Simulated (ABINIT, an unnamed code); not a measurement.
# A GW chain in ABINIT: Sr2GaSbO6 (Fm-3m)

Wanted: ground state, empty states, screening and self-energy for Sr2GaSbO6 (Fm-3m).

Program: ABINIT 10.8.3. Level of theory: LDA and many-body steps on it, plane waves. Results are calculated unless marked as measured.

This is a report of a sequence of runs, with most program output left out.

## 1. Starting point

The structure is cubic, space group Fm-3m (No. 225). Conventional cell: a = 7.977 Å, b = 7.977 Å, c = 7.977 Å, α = 90.00°, β = 90.00°, γ = 90.00°. Sr has 12 O at 2.82 Å nearest. Nearest to Ga lie 6 O at 2.00 Å. Nearest to Sb lie 6 O at 1.99 Å. Nearest to O lie 1 Sb at 1.99 Å and 1 Ga at 2.00 Å and 4 Sr at 2.82 Å. Farther neighbours and most contacts between anions are not listed.

The cell and positions are those that the Materials Project relaxed with its own functionals (PBE, PBE+U or r2SCAN), kept fixed. Spin-orbit coupling is left out unless a step names it.

## 2. Ground state

This step: ABINIT 10.8.3; DFT, LDA, plane waves, norm-conserving pseudopotentials.

The ground-state density comes first.

Contents of run.abi:

```
acell 3*1.0 Angstrom
rprim 
  -0.000000000000 3.988719000000 3.988719000000
  3.988719000000 0.000000000000 3.988719000000
  3.988719000000 3.988719000000 0.000000000000
ntypat 4
znucl 38 31 51 8
natom 10
typat 1 1 2 3 4 4 4 4 4 4
xred 
  0.250000000000 0.250000000000 0.250000000000
  0.750000000000 0.750000000000 0.750000000000
  0.000000000000 0.000000000000 0.000000000000
  0.500000000000 0.500000000000 0.500000000000
  0.749888000000 0.250112000000 0.749888000000
  0.250112000000 0.250112000000 0.749888000000
  0.749888000000 0.749888000000 0.250112000000
  0.749888000000 0.250112000000 0.250112000000
  0.250112000000 0.749888000000 0.250112000000
  0.250112000000 0.749888000000 0.749888000000
pp_dirpath "pseudos"
pseudos "Sr.upf, Ga.upf, Sb.upf, O.upf"
ecut 45
ngkpt 4 4 4
nshiftk 1
shiftk 0 0 0
kptopt 1
chksymbreak 0
nband 59
occopt 1
tolvrs 1e-10
nstep 60
prtwf 0
optforces 0
optstress 0
indata_prefix "in"
outdata_prefix "out"
tmpdata_prefix "tmp"
```

Command:

```
$ OMP_NUM_THREADS=1 mpirun -n 4 abinit run.abi > log
```

It took 4.7 min on 4 MPI ranks of Arm Neoverse N1, shared host; peak memory 0.69 GiB.

This step gave:

- total energy: -18199.1804 eV
- gap: 0.5595 eV
- k of the valence top: 0, 0, 0
- k of the conduction bottom: 0, 0, 0
- least direct gap: 0.5595 eV

The gap is direct, at Γ.

## 3. Bands along the symmetry lines

Levels along a band path, at the cheap level, show where the edges lie and whether the meshes to come will hold them.

run.abi, as its differences from that of step 2:

```diff
@@ -23,14 +23,40 @@
 ecut 45
-ngkpt 4 4 4
-nshiftk 1
-shiftk 0 0 0
-kptopt 1
-chksymbreak 0
-nband 59
-occopt 1
-tolvrs 1e-10
-nstep 60
+iscf -2
+irdden 1
+kptopt 0
+nkpt 26
+kpt 
+  0.00000000 0.00000000 0.00000000
+  0.12500000 0.00000000 0.12500000
+  0.25000000 0.00000000 0.25000000
+  0.37500000 0.00000000 0.37500000
+  0.50000000 0.00000000 0.50000000
+  0.53125000 0.06250000 0.53125000
+  0.56250000 0.12500000 0.56250000
+  0.59375000 0.18750000 0.59375000
+  0.62500000 0.25000000 0.62500000
+  0.37500000 0.37500000 0.75000000
+  0.28125000 0.28125000 0.56250000
+  0.18750000 0.18750000 0.37500000
+  0.09375000 0.09375000 0.18750000
+  0.00000000 0.00000000 0.00000000
+  0.12500000 0.12500000 0.12500000
+  0.25000000 0.25000000 0.25000000
+  0.37500000 0.37500000 0.37500000
+  0.50000000 0.50000000 0.50000000
+  0.50000000 0.43750000 0.56250000
+  0.50000000 0.37500000 0.62500000
+  0.50000000 0.31250000 0.68750000
+  0.50000000 0.25000000 0.75000000
+  0.50000000 0.18750000 0.68750000
+  0.50000000 0.12500000 0.62500000
+  0.50000000 0.06250000 0.56250000
+  0.50000000 0.00000000 0.50000000
+istwfk *1
+nband 57
+nbdbuf 2
+tolwfr 1e-08
+nstep 40
 prtwf 0
-optforces 0
-optstress 0
+prtvol 0
 indata_prefix "in"
```

Run time: 7.2 min. Hardware: 4 MPI ranks; peak memory 0.7 GiB; 28 min of CPU time.

This step gave:

| Item | Value |
| --- | --- |
| gap | 0.5595 eV |
| k of the valence top | 0, 0, 0 |
| k of the conduction bottom | 0, 0, 0 |
| least direct gap | 0.5595 eV |

The gap is 0.559 eV, as in the run before at this level.

The electronic bands at the labelled points (eV, zero at the top of the highest filled band):

```
    point  band 47  band 48  band 49  band 50  band 51  band 52  band 53  band 54
        Γ    -0.82     0.00     0.00     0.00     0.56     5.26     5.26     5.51
  halfway    -1.01    -0.70    -0.70    -0.04     2.52     6.09     6.15     6.33
        X    -1.24    -1.24    -1.16    -0.08     4.48     7.03     7.06     7.22
  halfway    -1.24    -1.21    -1.15    -0.14     4.53     6.83     7.12     7.13
        U    -1.16    -1.11    -0.97    -0.29     4.58     6.09     7.28     7.30
jump to K    -1.16    -1.11    -0.97    -0.29     4.58     6.09     7.28     7.30
  halfway    -0.73    -0.58    -0.51    -0.24     2.57     5.85     6.14     6.30
        Γ    -0.82     0.00     0.00     0.00     0.56     5.26     5.26     5.51
  halfway    -0.82    -0.35    -0.35    -0.18     2.03     5.60     5.91     5.91
        L    -0.66    -0.61    -0.61    -0.54     3.72     4.77     6.99     6.99
  halfway    -0.97    -0.96    -0.54    -0.54     4.21     5.41     7.16     7.19
        W    -1.21    -1.16    -0.58    -0.58     4.71     6.15     7.40     7.40
  halfway    -1.23    -1.15    -1.06    -0.21     4.58     6.63     7.15     7.27
        X    -1.24    -1.24    -1.16    -0.08     4.48     7.03     7.06     7.22
```

## 4. Empty states on the mesh, 2×2×2 mesh, 280 bands

The sums over transitions need many empty states on a uniform mesh; this step solves for them.

Contents of run.abi:

```
acell 3*1.0 Angstrom
rprim 
  -0.000000000000 3.988719000000 3.988719000000
  3.988719000000 0.000000000000 3.988719000000
  3.988719000000 3.988719000000 0.000000000000
ntypat 4
znucl 38 31 51 8
natom 10
typat 1 1 2 3 4 4 4 4 4 4
xred 
  0.250000000000 0.250000000000 0.250000000000
  0.750000000000 0.750000000000 0.750000000000
  0.000000000000 0.000000000000 0.000000000000
  0.500000000000 0.500000000000 0.500000000000
  0.749888000000 0.250112000000 0.749888000000
  0.250112000000 0.250112000000 0.749888000000
  0.749888000000 0.749888000000 0.250112000000
  0.749888000000 0.250112000000 0.250112000000
  0.250112000000 0.749888000000 0.250112000000
  0.250112000000 0.749888000000 0.749888000000
pp_dirpath "pseudos"
pseudos "Sr.upf, Ga.upf, Sb.upf, O.upf"
ecut 45
ngkpt 2 2 2
nshiftk 1
shiftk 0 0 0
kptopt 1
chksymbreak 0
iscf -2
irdden 1
istwfk *1
nband 280
nbdbuf 24
tolwfr 1e-09
nstep 60
prtvol 0
indata_prefix "in"
outdata_prefix "out"
tmpdata_prefix "tmp"
```

Run time: 8.2 min. Hardware: 4 MPI ranks; peak memory 0.6 GiB.

This step gave:

| Property | Result |
| --- | --- |
| gap | 0.5595 eV |
| k of the valence top | 0, 0, 0 |
| k of the conduction bottom | 0, 0, 0 |
| least direct gap | 0.5595 eV |
| k points computed | 3 |
| lowest point of the top converged band, above the valence top | 71.4421 eV |

On this mesh the gap is 0.559 eV.

## 5. Screening, 2×2×2 mesh, 256 bands, screening to 176.9 eV

The RPA dielectric matrix is built and inverted for each q.

This step: RPA screening on LDA, plane waves, norm-conserving pseudopotentials.

run.abi, as its differences from that of step 4:

```diff
@@ -28,10 +28,11 @@
 chksymbreak 0
-iscf -2
-irdden 1
 istwfk *1
-nband 280
-nbdbuf 24
-tolwfr 1e-09
-nstep 60
-prtvol 0
+occopt 1
+irdwfk 1
+optdriver 3
+nband 256
+ecuteps 6.5
+inclvkb 2
+awtr 1
+symchi 1
 indata_prefix "in"
```

Elapsed: 12 min, on 4 MPI ranks; peak memory 3 GiB; 45 min of CPU time.

This step gave:

```yaml
eps_infinity_with_local_fields_on_this_mesh_along_the_program_s_q_direction: 9.441
the_same_without_local_fields: 10.08
plasma_frequency: 32.96 eV
plane_waves_in_the_screening_matrix: 645
```

Local fields lower ε∞ by 6 %. On a Γ-centred mesh this coarse the value itself is usually too large, while a short band sum pulls it down.

## 6. Self-energy, 2×2×2 mesh, 256 bands, screening to 176.9 eV

The self-energy is evaluated for the states that the input lists, and the levels follow from it, in one-shot runs by the linearised quasiparticle equation.

This step: G0W0 on LDA, plane waves, norm-conserving pseudopotentials.

run.abi, as its differences from that of step 5:

```diff
@@ -31,8 +31,15 @@
 irdwfk 1
-optdriver 3
+optdriver 4
 nband 256
+gwcalctyp 0
+ecutsigx 45
+symsigma 1
+nkptgw 1
+kptgw 
+  0.0000000000 0.0000000000 0.0000000000
+bdgw 
+  48 53
 ecuteps 6.5
-inclvkb 2
-awtr 1
-symchi 1
+irdscr 1
+ppmodel 1
 indata_prefix "in"
```

Wall time 84 s (4 MPI ranks); peak memory 2.5 GiB; 5.4 min of CPU time.

This step gave:

```yaml
g0w0_gap_on_the_points_computed: 2.295 eV
starting_gap_on_the_mesh: 0.5595 eV
k_of_the_valence_top: 0, 0, 0
k_of_the_conduction_bottom: 0, 0, 0
z_at_the_valence_top: 0.785
z_at_the_conduction_bottom: 0.829
least_direct_g0w0_gap_on_the_computed_points: 2.295 eV
```

The gap on the mesh goes from 0.56 eV to 2.29 eV, a correction of +1.74 eV.

Limits: finite bands, cutoff and mesh; no spin-orbit coupling; coarse k mesh. v1 is the top filled band, c1 the lowest empty one. Levels before and after the correction, in eV, zero at the valence-band top of each column:

```
           conduction bottom  valence top
Kohn-Sham               0.56         0.00
     G0W0               2.29         0.00
```

```
             level  energy (eV)
Kohn-Sham  Γ v3-v1        0.000
Kohn-Sham     Γ c1        0.559
Kohn-Sham  Γ c2-c3        5.260
     G0W0  Γ v3-v1        0.000
     G0W0     Γ c1        2.295
     G0W0  Γ c2-c3        6.763
```

## 7. Where the time went

Times are wall times on 4 MPI ranks of Arm Neoverse N1, shared host, good to a factor of about two.

```
                          step     time  share  memory (GiB)
                  ground state  4.7 min   14 %          0.69
bands along the symmetry lines  7.2 min   22 %           0.7
      empty states on the mesh  8.2 min   24 %           0.6
                     screening   12 min   36 %           3.0
                   self-energy     84 s    4 %           2.5
```

## 8. Summary of results

```json
{
  "LDA gap": "0.56 eV, direct",
  "G0W0 gap on the mesh": "2.29 eV",
  "GW settings": "2×2×2 mesh, 256 bands, screening to 176.9 eV, Godby-Needs plasmon pole",
  "known limits": "not at the basis limit; no spin-orbit coupling; coarse k mesh"
}
```

In words: G0W0 moves the gap on the mesh from 0.56 eV to 2.29 eV (+1.74 eV), with Z of 0.79 and 0.83 at the edges. Local fields lower the RPA ε∞ on this mesh from 10.08 to 9.44; a Γ-centred mesh this coarse tends to raise both, most where the direct gap is narrow, while a short band sum lowers them. Only 1 of the mesh's irreducible points was corrected, so a valley elsewhere could overtake. Bands and cutoff are finite, so the gap is not at the basis limit. The miss can reach some tenths of an eV and take either sign; the mesh is an error of its own. In the G0W0 run levels were corrected at 1 k point alone, so a gap called «on the mesh» is the least over those, and an edge elsewhere would be missed. The 2×2×2 mesh is coarse for this cell, which bears on the long-range parts of exchange and screening. The many-body steps are scalar-relativistic: spin-orbit coupling is not in them.

[Paths, hosts, dates, memory and timing lines, banners, echoed tables and standing remarks are left out of the program output.]

[Logs are printed without paths, hosts, clocks, repeated set-up lines and the standing remarks that a program may print on its own settings, such as how far it seeks lower states.]

[Runs of the session that timed out or met a known fault of the program may be left out.]

[Hosts, paths, dates, database ids (printed as entryN), source tags and the programs' standing remarks are cut or masked in the printed files.]

[G0W0 gaps are taken among the corrected bands and points alone; a level outside them can change the order at an edge.]

[Where the unnamed code stands beside ABINIT at settings called matched, ABINIT's density can come from a denser mesh and the files from another edition; pairs whose starting gaps differed by over 0.03 eV were left out, so agreement reads better than it is.]
